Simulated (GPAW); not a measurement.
Planning a run of GPAW 26.7.0 on CsPbCl3 (Pm-3m). The input:

```python
import json
import numpy as np
from gpaw.mpi import world
from gpaw.response.g0w0 import G0W0

gw = G0W0('full.gpw',
    filename='gw',
    kpts=[0, 9],
    bands=(20, 24),
    ecut=80,
    nbands=286,
    integrate_gamma='WS',
    ppa=True)
gw.calculate()
res = {mode: {k: v for k, v in r.items() if k != 'sigma_eskwn'}
       for mode, r in gw.all_results.items()}

if world.rank == 0:
    with open('result.json', 'w') as f:
        json.dump(res, f, default=lambda x: x.tolist())
```

```sh
mpirun -n 4 gpaw python run.py
```

The stored states that it reads are on a 4×4×4 mesh. It takes space group Pm-3m (No. 221, cubic). The conventional cell has a = 5.605 Å, b = 5.605 Å, c = 5.605 Å, α = 90.00°, β = 90.00°, γ = 90.00°. Cs has 12 Cl at 3.96 Å nearest. Nearest to Pb lie 6 Cl at 2.80 Å. Nearest to Cl lie 2 Pb at 2.80 Å and 4 Cs at 3.96 Å. Farther neighbours and most contacts between anions are not listed.

Question: Estimate wall time and host memory on 4 MPI ranks of Intel Xeon 6975P-C (Granite Rapids), shared host.

It took 2.9 min; on shared hardware allow 88 s to 5.9 min. Peak host memory was 2.0 GiB.

The screening grows as filled bands × empty bands × pairs of k points, times the square of the screening basis for the matrix.

[Paths, hosts, dates, memory and timing lines, banners, echoed tables and standing remarks are left out of the program output.]

[Logs are printed without paths, hosts, clocks, repeated set-up lines and the standing remarks that a program may print on its own settings, such as how far it seeks lower states.]

[Runs of the session that timed out or met a known fault of the program may be left out.]

[Hosts, paths, dates, database ids (printed as entryN), source tags and the programs' standing remarks are cut or masked in the printed files.]
